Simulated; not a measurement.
# Charge state −1 of Ga_Al in AlN (F-43m), part 2 of 2

One charge state (−1) of a substitutional impurity in AlN (F-43m), run in a cell of 54 host atoms with 1 Al taken out and 1 Ga put in.

Plane-wave PAW DFT, r2SCAN; relaxation and single points of a defect supercell at fixed charge in a uniform background.

So far: Set-up; Geometry, r2SCAN.

### Step 3. Levels and charges at this geometry

Level of this step: plane-wave PAW DFT, r2SCAN; single point of a charged defect supercell on the structure relaxed with r2SCAN; PAW set soft_1.

Defect states can disperse in a cell of this size, so the energy is taken again at a 2×2×2 shifted mesh, on the relaxed structure. This run also reports how far each state near the gap is spread, and the spin density at the nuclei.

The sampling is now a 2×2×2 shifted mesh.

Input file qm1_M1.point/input.yaml:

```yaml
crystal:
  checkpoint: "../qm1_M1.relax.run"
  host: checkpoint
total_charge: -1
basis:
  ecutwfc: 500
  xc_grid: 2
hamiltonian:
  xc: r2scan
  pseudopotentials: { kind: paw, paw: { folder: soft_1 } }
kpoints:
  mp_grid: { grid: [2, 2, 2], shift: [0.5, 0.5, 0.5] }
magnetization:
  spin_polarized: true
  initial_magnetization: 1
  spin_locking: { lock_magnetization: hard }
scf:
  occupations: { method: fermi_dirac, width: 0.01 }
  max_iter: 60
output:
  forces: true
  eigenvalues: true
  charged_corrections:
    epsilon: 4.64
    static_epsilon: 8.51
    defect_position: [0.333333, 0.666667, 0.666667]
  eigenstates: { localisation: true }
  populations: true
  efg: {}
  band_densities: [{ bands: [v1, v1] }, { bands: [c1, c1] }]
  write_density: true
  write_potential: true
  volumetric_format: npy
  elf: true
checkpoint:
  read: "../qm1_M1.relax.run"
  write: "../qm1_M1.point.run"
  compress: false
  write_wavefunctions: false
  write_every: 100000
```

On the command line:

```
> dft run input.yaml --threads 4 --pin off --max-ram 7536MiB --backend cpu --events-out ev --progress --plain --runs-dir out
```

Numbers of over 12 decimals in the logs are rounded to 6 here.

The program printed:

```text
[...]
crystal.checkpoint: the structure is that of <dir>, a `relax` run, at its step 7: its result, under r2scan at a charge of -1 e; 54 atoms read, 0 with a starting moment; crystal.structure_sha256 for this input is
[...]
Crystal: 54 atoms, lattice volume = 563.102 Å³
Basis set: ecut = 500 eV, 14331 PW (Γ), exchange–correlation on 144×144×144 points (8 copies of the dense FFT grid, shifted against one another)
Bands: 168, of which v1, the nominal top of the filled ones, is band 114 counted from 1 (113 counted from 0)
Symmetry: 1 space group operations
[...]
k-points: 4 of 8 (time reversal used)
[...]
Stability of the state it starts from, as read at its close in the collinear treatment: not read, because the mixer in use, unlike msr1, does not test its closes by its own steps (another_mixer); its run was given moments
Starting moments: Σ|m| = 1 μB on 54 of 54 sites; this step starts from the density that it was given
[...]
SCF iter  11: F=-28304.244957 eV  HF=-28304.244957 eV  |F-HF|=1.78e-9  |Δ(HF+E_count)|=   3.99e-9  Δρ=1.33e-6 (↑1.33e-6 ↓1.32e-6)  dr2=2.54e-8  dr2_τ=2.81e-10  dr2_m=1.76e-10  M=1.000 μB ∫|m|=1.083 μB  ethr=3.00e-11  ⟨swp⟩=6.0  Hψ=5490  notcnv=0
SCF 1 converged in 11 iterations: F = -28304.244957 eV  dr2 = 2.54e-8
[...]
this state was not tested for a lower state beside it, because the mixer in use, unlike msr1, does not test its closes by its own steps (another_mixer; see scf.mixing.algorithm and scf.lower_state_search)
SCF converged after 11 iterations
Magnetization: 1.0000 μB (114.0000 up, 113.0000 down)
Absolute magnetization: 1.0827 μB (∫|ρ↑−ρ↓|, with the PAW one-centre terms)
[...]
Per-site moments (μB) at R_I (Å): [(0.00247712, 0.768357), (-2.8588258416034127e-5, 0.780390), (0.00234629, 0.768532), [... 51 left out ...]
Free energy (F): -28304.244957 eV
[...]
Internal energy: -28304.244957 eV  (E = F + TS)
E sigma→0 (E₀):  -28304.244957 eV
Fermi energy:    11.044848 (↑ 11.251818, ↓ 8.995316) eV
[...]
--- Forces (eV/Å), atoms counted from 1 ---
  atom   1  Al     0.01763616     0.11391568     0.11726572
  atom   2  N     -0.00801626    -0.05403101    -0.05419871
  [... 15 atoms left out ...]
  atom  18  N     -0.00603667     0.00303146     0.00104323
  [... 2 atoms left out ...]
  atom  21  Al    -0.04457611    -0.05514125     0.00022447
  [... 1 atom left out ...]
  atom  23  Al     0.12692406     0.11161898     0.01684096
  [... 5 atoms left out ...]
  atom  29  Al     0.05686914     0.11132519    -0.08290546
  atom  30  N     -0.01514755    -0.02085590    -0.02056495
  atom  31  Al     0.12611411     0.02035035     0.11303656
  [... 1 atom left out ...]
  atom  33  Al     0.05616477    -0.08428200     0.11289649
  atom  34  N     -0.01731098    -0.01783557    -0.02263312
  atom  35  Ga     0.04182863    -0.00775224    -0.00537982
  atom  36  N     -0.03672996    -0.05369425    -0.05541782
  [... 18 atoms left out ...]
  max |Σ_I F_I| component: 1.09e-2 eV/Å
--- PAW observables at the nuclei: V_zz in 10²¹ V/m², potentials from the cell's mean, atoms counted from 1 ---
  [... 34 lines on atoms farther from the defect left out ...]
  atom  18  N  V_zz =    +1.951591   η = 0.0130   by run symmetry: allowed
            electrostatic potential = -516.490654 V   contact ρ = 1411.333681 e/Å³   contact ρ_s (e/Å³): all electrons +0.084965, valence +0.084204
  [... 4 lines on atoms farther from the defect left out ...]
  atom  21  Al V_zz =    +0.290884   η = 0.7062   by run symmetry: allowed
[...]
atom  23  Al V_zz =    +0.405154   η = 0.6131   by run symmetry: allowed
[...]
atom  29  Al V_zz =    +0.346969   η = 0.8810   by run symmetry: allowed
[...]
atom  30  N  V_zz =    +2.080912   η = 0.1362   by run symmetry: allowed
[...]
atom  31  Al V_zz =    +0.406397   η = 0.6127   by run symmetry: allowed
[...]
atom  33  Al V_zz =    +0.348517   η = 0.8800   by run symmetry: allowed
[...]
atom  34  N  V_zz =    +2.080962   η = 0.1359   by run symmetry: allowed
[...]
atom  35  Ga V_zz =    +0.283024   η = 0.9328   by run symmetry: allowed
[...]
atom  36  N  V_zz =    +2.105121   η = 0.1650   by run symmetry: allowed
[...]
--- Charged-cell corrections in eV (Makov–Payne, q = -1.000 e, ε = 4.640 of the electrons, 8.510 with the ions) ---
[...]
E_corr1          = +0.542727  (monopole, q²α_M/2εL)
  F Makov-Payne    = n/a  (the rows are of the electrons' constant alone; dft place-levels tells what screens the charge)
[...]
--- Band table (eV; the first three rows and the last of 8) ---
[...]
[... further k-points left out ...]
--- Löwdin populations: 54 sites ---
  site symbol       q [e]    m [muB]
     0     Al      1.9048     0.0213
     1      N      6.0534     0.0035
  [... 15 atoms left out ...]
    17      N      5.9986     0.0055
  [... 2 atoms left out ...]
    20     Al      1.8996     0.0195
  [... 1 atom left out ...]
    22     Al      1.9002     0.0205
  [... 5 atoms left out ...]
    28     Al      1.8996     0.0200
    29      N      6.0014     0.0031
    30     Al      1.9002     0.0206
  [... 1 atom left out ...]
    32     Al      1.8996     0.0200
    33      N      6.0014     0.0031
    34     Ga     12.2098     0.0122
    35      N      6.0015     0.0028
  [... 18 atoms left out ...]
  spilling = 0.008010 (of n_electrons = 227.000000)
--- Band densities, each state counted as filled ---
  window                                       electrons  max residual (eV)  cut levels
  bands: [v1, v1]                    1.000000 + 1.000000             2.0e-4           0
  bands: [c1, c1]                    1.000000 + 1.000000             2.4e-4           0
```

Run time: 1.7 min. Hardware: 4 threads of Arm Neoverse V2, shared host; peak memory 3 GiB; 6.6 min of CPU time.

Under r2SCAN at a 2×2×2 shifted mesh the largest force component on this structure is 0.40 eV/Å, so it isn't at rest in these settings.

From eigenstates.tsv, first k-point; energies on the run's zero. The participation number counts the atoms that a state is spread over, of 54; bands count from 0.

| spin | band | energy (eV) | occupation | participation | largest share on | share |
| --- | --- | --- | --- | --- | --- | --- |
| down | 107 | 6.452 | 1.00 | 25.3 | N46 | 0.10 |
| down | 108 | 6.469 | 1.00 | 25.3 | N16 | 0.08 |
| down | 109 | 6.575 | 1.00 | 25.8 | N10 | 0.10 |
| down | 110 | 6.583 | 1.00 | 22.8 | N48 | 0.08 |
| down | 111 | 6.801 | 1.00 | 29.5 | N52 | 0.06 |
| down | 112 | 6.806 | 1.00 | 28.0 | N10 | 0.07 |
| down | 113 | 11.837 | 0.00 | 45.7 | Al45 | 0.04 |
| down | 114 | 11.987 | 0.00 | 49.9 | Ga35 | 0.03 |
| down | 115 | 12.015 | 0.00 | 50.5 | Al9 | 0.03 |
| down | 116 | 12.051 | 0.00 | 52.2 | N10 | 0.03 |
| down | 117 | 12.629 | 0.00 | 45.5 | Al27 | 0.04 |
| up | 108 | 6.464 | 1.00 | 25.1 | N16 | 0.08 |
| up | 109 | 6.568 | 1.00 | 25.7 | N10 | 0.10 |
| up | 110 | 6.576 | 1.00 | 22.6 | N48 | 0.08 |
| up | 111 | 6.794 | 1.00 | 29.4 | N52 | 0.06 |
| up | 112 | 6.798 | 1.00 | 27.8 | N10 | 0.06 |
| up | 113 | 10.910 | 1.00 | 18.0 | Al45 | 0.10 |
| up | 114 | 11.914 | 0.00 | 50.4 | Ga35 | 0.03 |
| up | 115 | 11.944 | 0.00 | 50.5 | Al9 | 0.03 |
| up | 116 | 11.986 | 0.00 | 50.0 | N32 | 0.03 |
| up | 117 | 12.319 | 0.00 | 48.3 | Al17 | 0.04 |
| up | 118 | 12.705 | 0.00 | 50.5 | Ga35 | 0.03 |

Under r2SCAN at the first k-point of a 2×2×2 shifted mesh, the highest filled state is spin up, spread over 18 of 54 atoms, and the lowest empty one, 0.93 eV above it, is spin down, spread over 46 of 54 atoms.

Valence electrons by atom (Löwdin), nearest atoms first, with the excess over far atoms of the same element, which can also hold differences between inequivalent host sites (the log counts sites from 0):

| atom | distance from the centre (Å) | electrons | excess |
| --- | --- | --- | --- |
| Ga35 | 0.01 | 12.210 | - |
| N34 | 1.94 | 6.001 | -0.054 |
| N18 | 1.94 | 5.999 | -0.057 |
| N30 | 1.95 | 6.001 | -0.054 |
| N36 | 1.95 | 6.001 | -0.054 |
| Al21 | 3.08 | 1.900 | -0.020 |
| Al33 | 3.08 | 1.900 | -0.020 |
| Al23 | 3.09 | 1.900 | -0.020 |

The atoms' spheres hold 0.15 of the 1 μB, none over 0.02 μB.

Contact couplings A = (2/3) μ0 ge μB gN μN ρs / (2S h), for each element's most abundant magnetic isotope:

| atom | isotope | distance from the centre (Å) | contact spin density (e/Å³) | A (MHz) |
| --- | --- | --- | --- | --- |
| N28 | 14N | 3.57 | 0.331 | 15.8 |
| N38 | 14N | 5.63 | 0.330 | 15.8 |
| N44 | 14N | 5.63 | 0.329 | 15.7 |
| N40 | 14N | 5.62 | 0.329 | 15.7 |
| N26 | 14N | 3.58 | 0.329 | 15.7 |
| N22 | 14N | 3.57 | 0.329 | 15.7 |
| Al45 | 27Al | 4.42 | 0.0669 | 11.6 |
| Al31 | 27Al | 3.09 | 0.0497 | 8.6 |
| Al23 | 27Al | 3.09 | 0.0496 | 8.6 |
| Al1 | 27Al | 4.36 | 0.0468 | 8.1 |

Spin density in the ac plane at fractional y = 0.667, through the centre, with atoms of Al and Ga within 0.45 Å of it.

Ten even steps from '_' (-0.74 × 1e-3 e/Å³) to '@' (4.29 × 1e-3 e/Å³), each cell a mean:
```
..::--==++##%%##--..::--========--::::++%%##**++==::
::::--++**##@@@@##--::==++++++++++--::==%%@@%%##**==
--::::==++**%%%%##==::--++++++****++--::++##%%##**++
--::::::==++****++--....--++******++--....--******++
--::::::::--====--::..__..--++++++++--..__..--==++==
::::::::::::::::::....::....::======::..__....::----
..::::::::....::--::..::--::..::::::......::::::..::
..::--------::--##**::::----::::......::::------::..
..::--==++++==--==++::::----==--::....::--========::
::..--++******++--::::::--========::::::--====++++==
--::::--**####**==::..::----======--::::--==========
--::....==##%%##++::..::----======--::....--========
::::..__..++%%@@**--..::::::----==--::____..--====--
::....____::++##**--......::::::--::::______..::----
....::::::::::----::::::::::::................::::..
..::--==++==--::....::--======--......::::------::..
..::==++****++==::..::==++++++++--::..::--======--::
::::==********++--::::--==++****++--::::--========--
::..--++******++==::..::--==++****++--..::==========
--....--++****++==::....::--==++**++--::::--========
--::....--++++++--::......::--==++++==::..::--======
--::..__..--====--::........::--====--..__..::------
........__::::::::..............::::::..........::..
....::::--==++--....::::::::::::....::--==------::..
```
Columns run along a (9.3 Å), rows up along c (9.3 Å). Atoms in or near the plane, at fractional coordinates: Al at (0.00, 0.00), Al at (0.00, 0.33), Al at (0.00, 0.67), Al at (0.33, 0.00), Al at (0.33, 0.33), Ga at (0.33, 0.67), Al at (0.67, 0.00), Al at (0.67, 0.33), Al at (0.67, 0.67).

Valence density in the ac plane at fractional y = 0.667, through the centre, with atoms of Al and Ga within 0.45 Å of it. It is the smooth field of the valence electrons, not physical close to the nuclei.

Ten steps, logarithmic in the rise over the least value, from '_' (0 e/Å³) to '@' (29 e/Å³), each cell a mean:
```
____________________________________________________
____________________________________________________
........__________........________........__________
..::::::..______....::::::..______..::::::..________
..::----::..........::----::..____..::----::..______
..::----::::::::::::::----::..____..::------::..____
__..::::::::::**##++::::::::....____..::::::::..____
____........::**@@@@++::......________..........____
____________..==%%@@**::..__________________________
______________..--++==::..__________________________
........________..::::....________........__________
..::::::..______....::::....______..::::::..________
..::----::..____....::--::....____..::----::..______
..::------::..____..::----::..____..::::----::..____
__..::::::::..______..::::::::..____..::::::::..____
____..........________..........______..........____
____________________________________________________
____________________________________________________
........________..........________........__________
..::::::..______....::::....______..::::::..________
..::----::..____..::------::..____..::----::..______
..::------::..____..::----::..____..::------::..____
__..::::::::..______..::::::....____..::::::::..____
____..........________........________..........____
```
Columns run along a (9.3 Å), rows up along c (9.3 Å). Atoms in or near the plane, at fractional coordinates: Al at (0.00, 0.00), Al at (0.00, 0.33), Al at (0.00, 0.67), Al at (0.33, 0.00), Al at (0.33, 0.33), Ga at (0.33, 0.67), Al at (0.67, 0.00), Al at (0.67, 0.33), Al at (0.67, 0.67).

Electrostatic potential energy in the ac plane at fractional y = 0.667, through the centre, with atoms of Al and Ga within 0.45 Å of it. With pseudopotentials it is smooth inside the atoms' cores, unlike the true potential.

Ten even steps from '0' (-7 eV) to '9' (23 eV), each cell a mean:
```
74025520472045411661145302
00024542000035541000145530
32245555421245554321345554
54345555543345555543455555
43024433443024433441034433
13103313323113300122013100
21334338962334203312333114
82145428996245305950354117
74025534998235411661145302
00024543365135541010145531
21235555322245554321345554
54345555544455555543455555
43114433443134433442144433
13102300023013300122024100
21233302411334203312334114
92145403971245305950354217
74025520472045411661145302
00024542010035541010145530
21235555321245554321345554
54345555543345555543455555
43014433442024433441034433
13102300023003300122013100
20333302311334203302333114
92145403970245305950354118
```
Columns run along a (9.3 Å; values clipped at the 3rd and 97th percentile), rows up along c (9.3 Å). Atoms in or near the plane, at fractional coordinates: Al at (0.00, 0.00), Al at (0.00, 0.33), Al at (0.00, 0.67), Al at (0.33, 0.00), Al at (0.33, 0.33), Ga at (0.33, 0.67), Al at (0.67, 0.00), Al at (0.67, 0.33), Al at (0.67, 0.67).

From the caveats of place-levels on the r2SCAN run of this state at a 2×2×2 shifted mesh, each cut to its opening words:

- charge −1 (1 μB): it parts from the run at its places by a charge that spreads by about 1.6 Å along one vector (1.3 Å or more is wide), by its potential at epsilon 4.64, taken [...]
- charge −1 (1 μB): a band-filling correction moves a carrier to the host's band edge, which changes its energy by -0.279 eV
- charge −1 (1 μB): the host's ions (past the first shell or, of a walk that freed a part, those that it held) aren't shown at rest: they stand up to 0.101 Å off their sites, 0.55 [...]
- charge −1 (1 μB): its displacements don't fall off away from the defect: farther atoms stand 0.033 Å off the host's places
- charge −1 (1 μB): flagged: stability check not made

### Step 4. What came out

```
charge                                                                 : −1
total moment                                                           : 1.00 μB, locked in the input
energy gained in the first finished relaxation of this state as set up : 1.49 eV, from the randomly displaced start
largest displacement from the ideal sites                              : 0.10 Å
neighbours of Ga35                                                     : N 1.94, N 1.94, N 1.95, N 1.95, Al 3.09, Al 3.09, Al 3.09, Al 3.09, Al 3.09, Al 3.09, Al 3.09, Al 3.09, Al 3.09, Al 3.10 Å
move of Ga35 off its site                                              : 0.01 Å
highest filled state at the first k-point                              : spin up, spread over 18 of 54 atoms
lowest empty state at the first k-point                                : 0.93 eV above it, spin down, spread over 46 of 54 atoms
```

In words: At charge −1 the cell relaxes by 1.49 eV from its start (a figure that depends in part on that start) in its first finished relaxation; after the last one (r2SCAN) atoms stand up to 0.10 Å from the ideal sites; at the first k-point the highest filled state is spread over 18 of 54 atoms and the lowest empty one lies 0.93 eV above it. place-levels (r2SCAN) holds charge −1 at 1 μB, and puts (0/−1) at 4.63 eV (with band filling) above the valence top, with a gap of 3.92 eV. The energy fell by 1.494 eV from the randomly displaced start; against the sites as typed, Al45 ends farthest off, by 0.10 Å, once the mean shift is taken out. Against a neutral run at the same places, place-levels reads the difference in charge as wide (1.62 Å where it is widest against the cell, wide from 1.31 Å); the carrier so read can be that of either run. Under r2SCAN at a 2×2×2 shifted mesh, the place-levels run that reads this state adds a band-filling term of -0.28 eV, which it does where it finds carriers beyond a band edge of the host. Under r2SCAN the spin or a carrier reads as spread out; as far as it is, those hyperfine couplings shrink as the cell grows and aren't those of a centre alone. Limits: r2SCAN makes the gap too small and tends to spread out bound carriers; force components of up to 0.40 eV/Å remain in a run at the final settings.

[Logs are printed without paths, hosts, clocks, repeated set-up lines and the standing remarks that a program may print on its own settings, such as how far it seeks lower states.]

[Hosts, paths, dates, database ids (printed as entryN), source tags and the programs' standing remarks are cut or masked in the printed files.]

[A defect's name tells the site on which it was built; relaxed atoms can leave that site.]

[For some hosts the program warned that the k-mesh of the response run may be too coarse for force constants and the static dielectric constant; such warnings are not shown here.]
